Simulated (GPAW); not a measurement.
# Near-edge structure at the O K edge of Cu2O (Cuprite, Pn-3m), part 3 of 3

How does the O K edge of Cu2O (Cuprite, Pn-3m) move when the bonds are compressed or stretched?

GPAW 26.7.0; X-ray absorption from dipole matrix elements to empty bands, plane-wave PAW PBE+U.

So far. Step 4 (Spectrum with FCH, O atom 5): The hole costs E(hole) − E(ground) = 524.59 eV, and the lowest empty level of the hole cell on the spectrum's mesh lies at 5.28 eV, which puts the zero at 529.87 eV. The functional and the charged cell's background leave an error of a few eV in such absolute values. Step 6 (Spectrum with FCH, O atom 5): The scaled spectrum changes by 8 % r.m.s. The highest intensity below 16 eV goes from 2.5 eV (2.82) to 2.3 eV (2.88).

The database entry behind the starting cell differs from later determinations by our own check (0.1 to 0.3 % short, probably kX units), so it need not match the best structure at ambient conditions.

## Step 8: Spectrum with FCH, O atom 5

Shorter bonds are expected to push antibonding states and scattering resonances up, and longer ones down; the cell is scaled to test that.

Changed against the first core-hole run: volume scale from 1 to 0.97.

Contents of xas.py:

```python
import numpy as np
from ase import Atoms
from ase.parallel import parprint, paropen
from gpaw import GPAW, PW, FermiDirac, Mixer, MixerDif, setup_paths
from gpaw.test import gen
setup_paths.insert(0, '.')
gen('O', name='fch1s', xcname='PBE', corehole=(1, 0, 1), write_xml=True)
from gpaw.mpi import world
world.barrier()

atoms = Atoms('Cu8O4',
    cell=[[4.21696675, 0, 4.21696675],
     [0, 4.21696675, 4.21696675],
     [-4.21696675, 0, 4.21696675]],
    scaled_positions=[[0.625, 0.25, 0.875],
     [0.125, 0.25, 0.375],
     [0.125, 0.75, 0.375],
     [0.625, 0.75, 0.875],
     [0.125, 0.75, 0.875],
     [0.625, 0.75, 0.375],
     [0.125, 0.25, 0.875],
     [0.625, 0.25, 0.375],
     [0.25, 0.5, 0.75],
     [0.75, 0.5, 0.25],
     [0, 0, 0],
     [0.5, 0, 0.5]],
    magmoms=[1.0, 1.0, -1.0, -1.0, 1.0, 1.0, -1.0, -1.0, 0.0, 0.0, 0.0, 0.0],
    pbc=True)
atoms.calc = calc = GPAW(legacy_gpaw=True, mode=PW(500, force_complex_dtype=True), xc='PBE', setups={'Cu': ':d,5', 8: 'fch1s'},
    kpts={'size': (4, 4, 4), 'gamma': True}, occupations=FermiDirac(0.02),
    charge=0, mixer=MixerDif(0.05, 8, 50), maxiter=150,
    convergence={'density': 0.0001, 'eigenstates': 1e-6}, txt='scf.txt')
energy = atoms.get_potential_energy() + calc.get_reference_energy()
ef = calc.get_fermi_level()
out = dict(energy=energy, fermi=ef, forces=atoms.get_forces().tolist(), magmoms=atoms.get_magnetic_moments().tolist())
parprint(f'all-electron energy {energy:.4f} eV, Fermi level {ef:.4f} eV')
ev = np.array([[calc.get_eigenvalues(k, s) for k in range(len(calc.get_ibz_k_points()))] for s in range(calc.get_number_of_spins())])
out['homo'], out['lumo'], out['counts'] = ev[ev < ef].max(), ev[ev > ef].min(), sorted(set((ev < ef).sum((0, 2)).tolist()))
out['filled'] = (ev[:, 0] < ef).sum(1).tolist()

from ase.units import Ha
from gpaw.xas import dipole_matrix_elements
nb = int(calc.get_number_of_electrons() / 2) + 92
top, nb = nb, nb + 8 + nb // 12
nscf = calc.fixed_density(kpts={'size': (6, 6, 6), 'gamma': True}, nbands=nb,
    convergence={'bands': top, 'eigenstates': 5e-3}, maxiter=60, txt='nscf.txt')
cell = atoms.cell.array
ops = [cell.T @ U.T @ np.linalg.inv(cell.T) for U in nscf.wfs.kd.symmetry.op_scc]
filled = [56, 56]  # bands filled in the ground state, by spin
E = np.arange(-6, 34, 0.1)
fwhm = np.interp(E, [4, 25], [0.9, 3.5])
Y, X, zero, highest = 0, 0, 1e9, 1e9
for spin in range(nscf.get_number_of_spins()):
    wfs = nscf.wfs
    mine = wfs.bd.get_slice()  # this rank's bands
    A = dipole_matrix_elements(wfs.setups[8])
    eps = np.zeros((wfs.kd.nibzkpts, nb))
    d = np.zeros((3, A.shape[1], wfs.kd.nibzkpts, nb), complex)
    for kpt in wfs.kpt_u:
        if kpt.s == spin and 8 in kpt.P_ani:
            eps[kpt.k, mine] = kpt.eps_n * Ha
            d[:, :, kpt.k, mine] = (kpt.weight * wfs.nspins / 2) ** 0.5 * np.inner(A, kpt.P_ani[8])
    world.sum(eps)
    world.sum(d)
    T = np.einsum('amkn,bmkn->abkn', d, d.conj()).real
    T = sum(np.einsum('ai,ijkn,bj->abkn', R, T, R) for R in ops) / len(ops)
    empty = np.ones_like(eps, bool) & (np.arange(nb) >= filled[spin])
    zero, highest = min(zero, eps[empty].min()), min(highest, eps[:, top - 1].min())
    lines = [(eps, T, empty)] if spin == 0 else lines + [(eps, T, empty)]
for eps, T, empty in lines:
    f = np.einsum('aakn->akn', T).reshape(3, -1)
    x = eps.ravel() - zero
    w = np.interp(x, E, fwhm) / 2.35482
    g = np.exp(-0.5 * ((E[:, None] - x) / w) ** 2) / (w * (2 * np.pi) ** 0.5)
    Y = Y + (f * empty.ravel()) @ g.T
    X = X + (f * ~empty.ravel()) @ g.T
out.update(E=E.round(2).tolist(), xas=Y.tolist(), xes=X.tolist(), zero=zero, valid=highest - zero, nk=len(eps), nb=nb)
for i in range(0, len(E), 10):
    parprint(f'{E[i]:7.2f}', *(f'{v:10.3e}' for v in Y[:, i]))
import json
with paropen('out.json', 'w') as f:
    json.dump(out, f)
```

On the command line:

```bash
OMP_NUM_THREADS=1 mpirun -n 4 gpaw python xas.py
```

Numbers of over 12 decimals in the logs are rounded to 6 here.

The log of the run:

```text
Input parameters:
  convergence: {density: 0.0001,
                eigenstates: 1e-06}
  kpts: {gamma: True,
         size: (4, 4, 4)}
  maxiter: 150
  mixer: {backend: pulay,
          beta: 0.05,
          method: difference,
          nmaxold: 8,
          weight: 50}
  mode: {ecut: 500.0,
         force_complex_dtype: True,
         name: pw}
  occupations: {fixmagmom: False,
                name: fermi-dirac,
[...]
2s:      -1.608483    -1.609927
2p:      -1.062351    -1.068630
*d:                   -0.061610
*f:                   -0.013338
-------------------------------
all-electron energy -367860.7669 eV, Fermi level 5.3423 eV
  -6.00  1.593e-64  1.593e-64  1.593e-64
  -5.00  1.565e-47  1.565e-47  1.565e-47
  -4.00  1.703e-33  1.703e-33  1.702e-33
  -3.00  2.077e-22  2.077e-22  2.077e-22
[...]
32.00  1.290e-04  1.290e-04  1.290e-04
  33.00  1.162e-04  1.162e-04  1.162e-04
[key lines of the parts left out:]
Converged after 17 iterations.
Dipole moment: (-23.591665, -0.000000, 0.000017) |e|*Ang
Free energy:    -80.541920
Fermi level: 5.34226
```

The job ended after 5.2 min (4 MPI ranks of Arm Neoverse V1, shared host; peak memory 0.87 GiB; 21 min of CPU time).

```csv
E (eV),first run,this run
-2.0,0.00,0.00
-1.0,0.00,0.00
0.0,0.03,0.03
1.0,0.52,0.56
2.0,2.35,2.50
3.0,2.44,2.33
4.0,0.79,0.76
5.0,0.72,0.73
6.0,0.50,0.49
7.0,0.60,0.56
8.0,0.83,0.82
9.0,0.75,0.75
10.0,0.83,0.80
11.0,1.10,1.05
12.0,1.45,1.42
13.0,1.45,1.49
14.0,1.25,1.28
15.0,1.10,1.12
16.0,0.91,0.95
17.0,0.72,0.75
18.0,0.63,0.62
19.0,0.62,0.60
20.0,0.67,0.65
21.0,0.76,0.74
22.0,0.84,0.83
23.0,0.85,0.86
24.0,0.75,0.79
25.0,0.62,0.66
26.0,0.53,0.55
27.0,0.57,0.53
28.0,0.72,0.64
29.0,0.93,0.83
30.0,1.07,1.01
31.0,1.09,1.09
32.0,1.00,1.04
```

The scaled spectrum changes by 4 % r.m.s. The highest intensity below 16 eV goes from 2.5 eV (2.82) to 2.4 eV (2.85).

The photon energy of the zero moves by +0.19 eV.

## Step 9: Reference energy of the supercell

The cell changes for the next run, so it gets a reference energy of its own.

The cell differs from the one that the last finished run ended in (a 5.964 → 6.084 Å, b 5.964 → 6.084 Å, c 5.964 → 6.084 Å).

Contents of scf.py:

```python
import numpy as np
from ase import Atoms
from ase.parallel import parprint, paropen
from gpaw import GPAW, PW, FermiDirac, Mixer, MixerDif, setup_paths
from gpaw.test import gen
setup_paths.insert(0, '.')
gen('O', name='nch1s', xcname='PBE', corehole=(1, 0, 0), write_xml=True)
from gpaw.mpi import world
world.barrier()

atoms = Atoms('Cu8O4',
    cell=[[4.30218096, 0, 4.30218096],
     [0, 4.30218096, 4.30218096],
     [-4.30218096, 0, 4.30218096]],
    scaled_positions=[[0.625, 0.25, 0.875],
     [0.125, 0.25, 0.375],
     [0.125, 0.75, 0.375],
     [0.625, 0.75, 0.875],
     [0.125, 0.75, 0.875],
     [0.625, 0.75, 0.375],
     [0.125, 0.25, 0.875],
     [0.625, 0.25, 0.375],
     [0.25, 0.5, 0.75],
     [0.75, 0.5, 0.25],
     [0, 0, 0],
     [0.5, 0, 0.5]],
    magmoms=[1.0, 1.0, -1.0, -1.0, 1.0, 1.0, -1.0, -1.0, 0.0, 0.0, 0.0, 0.0],
    pbc=True)
atoms.calc = calc = GPAW(legacy_gpaw=True, mode=PW(500, force_complex_dtype=True), xc='PBE', setups={'Cu': ':d,5', 8: 'nch1s'},
    kpts={'size': (4, 4, 4), 'gamma': True}, occupations=FermiDirac(0.02),
    charge=0, mixer=MixerDif(0.05, 8, 50), maxiter=150,
    convergence={'density': 0.0001, 'eigenstates': 1e-6}, txt='scf.txt')
energy = atoms.get_potential_energy() + calc.get_reference_energy()
ef = calc.get_fermi_level()
out = dict(energy=energy, fermi=ef, forces=atoms.get_forces().tolist(), magmoms=atoms.get_magnetic_moments().tolist())
parprint(f'all-electron energy {energy:.4f} eV, Fermi level {ef:.4f} eV')
ev = np.array([[calc.get_eigenvalues(k, s) for k in range(len(calc.get_ibz_k_points()))] for s in range(calc.get_number_of_spins())])
out['homo'], out['lumo'], out['counts'] = ev[ev < ef].max(), ev[ev > ef].min(), sorted(set((ev < ef).sum((0, 2)).tolist()))
out['filled'] = (ev[:, 0] < ef).sum(1).tolist()
import json
with paropen('out.json', 'w') as f:
    json.dump(out, f)
```

On the command line:

```bash
OMP_NUM_THREADS=1 mpirun -n 4 gpaw python scf.py
```

The log of the run:

```text
Input parameters:
  convergence: {density: 0.0001,
                eigenstates: 1e-06}
  kpts: {gamma: True,
         size: (4, 4, 4)}
  maxiter: 150
  mixer: {backend: pulay,
          beta: 0.05,
          method: difference,
          nmaxold: 8,
          weight: 50}
  mode: {ecut: 500.0,
         force_complex_dtype: True,
         name: pw}
  occupations: {fixmagmom: False,
                name: fermi-dirac,
[...]
2s(2) :    -0.880545     1.081993
*s    :     0.119455
2p(4) :    -0.331818     0.878848
*p    :     0.668182
*d    :     0.000000
--------------------------------

Diagonalizing with gridspacing h=0.050

state   all-electron     PAW
-------------------------------
2s:      -0.880545    -0.881653
2p:      -0.331818    -0.335594
*d:                    0.049820
*f:                    0.077145
-------------------------------
all-electron energy -368385.4885 eV, Fermi level 4.7317 eV
[key lines of the parts left out:]
Converged after 13 iterations.
Dipole moment: (-23.014816, -0.000000, -0.000000) |e|*Ang
Free energy:    -50.464494
Fermi level: 4.73169
```

Wall time 75 s (4 MPI ranks); peak memory 0.47 GiB.

Reference energy: -368385.488 eV with the cores included.

## Step 10: Spectrum with FCH, O atom 5

Shorter bonds are expected to push antibonding states and scattering resonances up, and longer ones down; the cell is scaled to test that.

Changed against the first core-hole run: volume scale from 1 to 1.03.

xas.py, as its differences from that of step 8:

```diff
@@ -11,5 +11,5 @@
 atoms = Atoms('Cu8O4',
-    cell=[[4.21696675, 0, 4.21696675],
-     [0, 4.21696675, 4.21696675],
-     [-4.21696675, 0, 4.21696675]],
+    cell=[[4.30218096, 0, 4.30218096],
+     [0, 4.30218096, 4.30218096],
+     [-4.30218096, 0, 4.30218096]],
     scaled_positions=[[0.625, 0.25, 0.875],
@@ -42,3 +42,3 @@
 from gpaw.xas import dipole_matrix_elements
-nb = int(calc.get_number_of_electrons() / 2) + 92
+nb = int(calc.get_number_of_electrons() / 2) + 98
 top, nb = nb, nb + 8 + nb // 12
```

On the command line:

```bash
OMP_NUM_THREADS=1 mpirun -n 4 gpaw python xas.py
```

The log of the run:

```text
Input parameters:
  convergence: {density: 0.0001,
                eigenstates: 1e-06}
  kpts: {gamma: True,
         size: (4, 4, 4)}
  maxiter: 150
  mixer: {backend: pulay,
          beta: 0.05,
          method: difference,
          nmaxold: 8,
          weight: 50}
  mode: {ecut: 500.0,
         force_complex_dtype: True,
         name: pw}
  occupations: {fixmagmom: False,
                name: fermi-dirac,
[...]
2s:      -1.608483    -1.609927
2p:      -1.062351    -1.068630
*d:                   -0.061610
*f:                   -0.013338
-------------------------------
all-electron energy -367860.6844 eV, Fermi level 4.5942 eV
  -6.00  1.724e-64  1.724e-64  1.728e-64
  -5.00  1.687e-47  1.687e-47  1.688e-47
  -4.00  1.820e-33  1.820e-33  1.820e-33
  -3.00  2.189e-22  2.189e-22  2.188e-22
[...]
32.00  1.176e-04  1.176e-04  1.176e-04
  33.00  1.064e-04  1.064e-04  1.064e-04
[key lines of the parts left out:]
Converged after 17 iterations.
Dipole moment: (-23.484605, 0.000000, 0.000040) |e|*Ang
Free energy:    -80.459365
Fermi level: 4.59419
```

The job ended after 5.7 min (4 MPI ranks; peak memory 0.9 GiB; 23 min of CPU time).

```csv
E (eV),first run,this run
-2.0,0.00,0.00
-1.0,0.00,0.00
0.0,0.03,0.03
1.0,0.52,0.50
2.0,2.35,2.21
3.0,2.44,2.54
4.0,0.79,0.82
5.0,0.72,0.72
6.0,0.50,0.51
7.0,0.60,0.64
8.0,0.83,0.83
9.0,0.75,0.75
10.0,0.83,0.86
11.0,1.10,1.16
12.0,1.45,1.47
13.0,1.45,1.41
14.0,1.25,1.23
15.0,1.10,1.07
16.0,0.91,0.88
17.0,0.72,0.71
18.0,0.63,0.63
19.0,0.62,0.64
20.0,0.67,0.69
21.0,0.76,0.78
22.0,0.84,0.85
23.0,0.85,0.83
24.0,0.75,0.71
25.0,0.62,0.58
26.0,0.53,0.54
27.0,0.57,0.62
28.0,0.72,0.81
29.0,0.93,1.00
30.0,1.07,1.10
31.0,1.09,1.06
32.0,1.00,0.96
```

The scaled spectrum changes by 4 % r.m.s. The highest intensity below 16 eV goes from 2.5 eV (2.82) to 2.6 eV (2.81).

The photon energy of the zero moves by -0.18 eV.

## Step 11: Supercell without a hole, the energy reference

The cell changes for the next run, so it gets a reference energy of its own.

The cell differs from the one that the last finished run ended in (a 6.084 → 6.143 Å, b 6.084 → 6.143 Å, c 6.084 → 6.143 Å).

scf.py, as its differences from that of step 9:

```diff
@@ -11,5 +11,5 @@
 atoms = Atoms('Cu8O4',
-    cell=[[4.30218096, 0, 4.30218096],
-     [0, 4.30218096, 4.30218096],
-     [-4.30218096, 0, 4.30218096]],
+    cell=[[4.34355062, 0, 4.34355062],
+     [0, 4.34355062, 4.34355062],
+     [-4.34355062, 0, 4.34355062]],
     scaled_positions=[[0.625, 0.25, 0.875],
```

On the command line:

```bash
OMP_NUM_THREADS=1 mpirun -n 4 gpaw python scf.py
```

The log of the run:

```text
Input parameters:
  convergence: {density: 0.0001,
                eigenstates: 1e-06}
  kpts: {gamma: True,
         size: (4, 4, 4)}
  maxiter: 150
  mixer: {backend: pulay,
          beta: 0.05,
          method: difference,
          nmaxold: 8,
          weight: 50}
  mode: {ecut: 500.0,
         force_complex_dtype: True,
         name: pw}
  occupations: {fixmagmom: False,
                name: fermi-dirac,
[...]
2s(2) :    -0.880545     1.081993
*s    :     0.119455
2p(4) :    -0.331818     0.878848
*p    :     0.668182
*d    :     0.000000
--------------------------------

Diagonalizing with gridspacing h=0.050

state   all-electron     PAW
-------------------------------
2s:      -0.880545    -0.881653
2p:      -0.331818    -0.335594
*d:                    0.049820
*f:                    0.077145
-------------------------------
all-electron energy -368385.5573 eV, Fermi level 4.3834 eV
[key lines of the parts left out:]
Converged after 13 iterations.
Dipole moment: (-22.946713, 0.000000, -0.000001) |e|*Ang
Free energy:    -50.533231
Fermi level: 4.38343
```

Run time: 79 s. Hardware: 4 MPI ranks; peak memory 0.47 GiB.

Reference energy: -368385.557 eV with the cores included.

## Step 12: Spectrum with FCH, O atom 5

Shorter bonds are expected to push antibonding states and scattering resonances up, and longer ones down; the cell is scaled to test that.

Changed against the first core-hole run: volume scale from 1 to 1.06.

xas.py, as its differences from that of step 10:

```diff
@@ -11,5 +11,5 @@
 atoms = Atoms('Cu8O4',
-    cell=[[4.30218096, 0, 4.30218096],
-     [0, 4.30218096, 4.30218096],
-     [-4.30218096, 0, 4.30218096]],
+    cell=[[4.34355062, 0, 4.34355062],
+     [0, 4.34355062, 4.34355062],
+     [-4.34355062, 0, 4.34355062]],
     scaled_positions=[[0.625, 0.25, 0.875],
@@ -42,3 +42,3 @@
 from gpaw.xas import dipole_matrix_elements
-nb = int(calc.get_number_of_electrons() / 2) + 98
+nb = int(calc.get_number_of_electrons() / 2) + 100
 top, nb = nb, nb + 8 + nb // 12
```

On the command line:

```bash
OMP_NUM_THREADS=1 mpirun -n 4 gpaw python xas.py
```

The log of the run:

```text
Input parameters:
  convergence: {density: 0.0001,
                eigenstates: 1e-06}
  kpts: {gamma: True,
         size: (4, 4, 4)}
  maxiter: 150
  mixer: {backend: pulay,
          beta: 0.05,
          method: difference,
          nmaxold: 8,
          weight: 50}
  mode: {ecut: 500.0,
         force_complex_dtype: True,
         name: pw}
  occupations: {fixmagmom: False,
                name: fermi-dirac,
[...]
2s:      -1.608483    -1.609927
2p:      -1.062351    -1.068630
*d:                   -0.061610
*f:                   -0.013338
-------------------------------
all-electron energy -367860.5587 eV, Fermi level 4.2554 eV
  -6.00  1.638e-64  1.638e-64  1.642e-64
  -5.00  1.622e-47  1.622e-47  1.622e-47
  -4.00  1.767e-33  1.767e-33  1.767e-33
  -3.00  2.138e-22  2.138e-22  2.138e-22
[...]
32.00  1.124e-04  1.124e-04  1.124e-04
  33.00  1.026e-04  1.026e-04  1.026e-04
[key lines of the parts left out:]
Converged after 17 iterations.
Dipole moment: (-23.424413, -0.000000, 0.000053) |e|*Ang
Free energy:    -80.333740
Fermi level: 4.25545
```

Wall time 6.2 min (4 MPI ranks); peak memory 0.88 GiB; 25 min of CPU time.

```csv
E (eV),first run,this run
-2.0,0.00,0.00
-1.0,0.00,0.00
0.0,0.03,0.03
1.0,0.52,0.48
2.0,2.35,2.08
3.0,2.44,2.61
4.0,0.79,0.86
5.0,0.72,0.72
6.0,0.50,0.52
7.0,0.60,0.67
8.0,0.83,0.82
9.0,0.75,0.76
10.0,0.83,0.89
11.0,1.10,1.21
12.0,1.45,1.47
13.0,1.45,1.37
14.0,1.25,1.21
15.0,1.10,1.04
16.0,0.91,0.85
17.0,0.72,0.70
18.0,0.63,0.64
19.0,0.62,0.65
20.0,0.67,0.70
21.0,0.76,0.79
22.0,0.84,0.85
23.0,0.85,0.80
24.0,0.75,0.67
25.0,0.62,0.56
26.0,0.53,0.56
27.0,0.57,0.69
28.0,0.72,0.90
29.0,0.93,1.06
30.0,1.07,1.10
31.0,1.09,1.02
32.0,1.00,0.92
```

Against the first run the r.m.s. difference is 7 %. The highest intensity below 16 eV goes from 2.5 eV (2.82) to 2.7 eV (2.80).

The photon energy of the zero moves by -0.35 eV.

## Step 13: The volumes side by side

```csv
volume,nearest distance (Å),shift of the zero (eV),maximum 1 (eV above own zero),maximum 2 (eV above own zero),maximum 3 (eV above own zero),maximum 4 (eV above own zero)
0.94,1.807,+0.39,2.3,8.3,12.8,23.1
0.97,1.826,+0.19,2.4,8.1,12.6,22.8
1,1.845,+0.00,2.5,8.0,12.5,22.6
1.03,1.863,-0.18,2.6,7.9,12.3,22.3
1.06,1.881,-0.35,2.7,7.8,12.2,22.1
```

The curves, each shifted by its zero's change so that they share one photon-energy axis, counted from the zero at V × 1:

```csv
E (eV),V × 0.94,V × 0.97,V × 1,V × 1.03,V × 1.06
-2.0,0.00,0.00,0.00,0.00,0.00
-1.0,0.00,0.00,0.00,0.00,0.00
0.0,0.00,0.01,0.03,0.05,0.10
1.0,0.22,0.36,0.52,0.72,0.94
2.0,1.93,2.18,2.35,2.47,2.57
3.0,2.75,2.61,2.44,2.24,1.98
4.0,1.11,0.90,0.79,0.76,0.78
5.0,0.73,0.75,0.72,0.67,0.63
6.0,0.57,0.52,0.50,0.50,0.53
7.0,0.47,0.52,0.60,0.69,0.77
8.0,0.71,0.79,0.83,0.81,0.79
9.0,0.79,0.76,0.75,0.75,0.78
10.0,0.73,0.77,0.83,0.89,0.97
11.0,0.88,0.98,1.10,1.22,1.33
12.0,1.22,1.36,1.45,1.49,1.47
13.0,1.52,1.51,1.45,1.37,1.31
14.0,1.40,1.31,1.25,1.20,1.16
15.0,1.20,1.15,1.10,1.03,0.97
16.0,1.06,0.98,0.91,0.84,0.79
17.0,0.86,0.78,0.72,0.69,0.67
18.0,0.67,0.63,0.63,0.63,0.64
19.0,0.59,0.60,0.62,0.64,0.66
20.0,0.61,0.64,0.67,0.70,0.73
21.0,0.68,0.72,0.76,0.79,0.82
22.0,0.77,0.81,0.84,0.85,0.85
23.0,0.85,0.86,0.85,0.81,0.76
24.0,0.85,0.81,0.75,0.68,0.62
25.0,0.75,0.68,0.62,0.56,0.54
26.0,0.63,0.57,0.53,0.54,0.59
27.0,0.54,0.53,0.57,0.65,0.76
28.0,0.54,0.61,0.72,0.85,0.96
29.0,0.66,0.80,0.93,1.03,1.09
30.0,0.86,0.99,1.07,1.10,1.08
31.0,1.03,1.08,1.09,1.05,0.99
32.0,1.08,1.06,1.00,0.94,0.89
```

## Step 14: Results

| Property | Result |
| --- | --- |
| absorber and edge | O K, atom 5 of the ground-state input (counted from 1) |
| surroundings | 4 Cu at 1.84 Å (tetrahedral, site symmetry -43m) |
| highest intensity below 16 eV | 2.5 eV above the zero, height 2.82 |
| photon energy of the zero (spin-polarised hole, raw) | 529.9 eV (uncertain by a few eV) |

What this shows: From V × 0.94 to V × 1.06 the nearest distance grows by 0.074 Å and the zero moves by -0.74 eV. Above their own zero, the maxima move from 2.3 to 2.7 eV, from 8.3 to 7.8 eV, from 12.8 to 12.2 eV and from 23.1 to 22.1 eV. The one highest in energy moves most, in the direction that the rule ΔE·R² ≈ constant for scattering resonances gives. The O K edge of atom 5, with 4 Cu at 1.84 Å (tetrahedral, site symmetry -43m), has its highest intensity of the first 16 eV at 2.5 eV above the zero, near 532 eV in photon energy (uncertain by a few eV), 2.8 times the mean level of the first 20 eV (Gaussian full width 0.9 eV up to 4 eV, rising linearly to 3.5 eV at 25 eV). The hole lies in one spin channel, while the script sums the empty states of both and takes the lower zero; where the two channels are split, this blurs and shifts the curve. The starting moments shrank to 0.00 μB or less, so this is hardly a magnetic state. The holes are only 6.0 Å apart, so the shape is probably not converged with cell size; no larger cell was run here. The mesh is coarse (0.25 Å⁻¹ between points), so small maxima may be mesh ripples. The structure is a published determination, not relaxed.

[Banner, clock and machine lines of the logs are left out without a mark of their own.]

[Logs are printed without paths, hosts, clocks, repeated set-up lines and the standing remarks that a program may print on its own settings, such as how far it seeks lower states.]

[Hosts, paths, dates, database ids (printed as entryN), source tags and the programs' standing remarks are cut or masked in the printed files.]

[Lists of maxima count a maximum above −3 eV only where it reaches 4 % of the highest in the window and stands out from its surroundings by 2 % of it (1.5 % where it reaches 55 %); shoulders and weaker maxima are passed over, and of the rest the first, up to two pre-edge ones and the few strongest are named.]
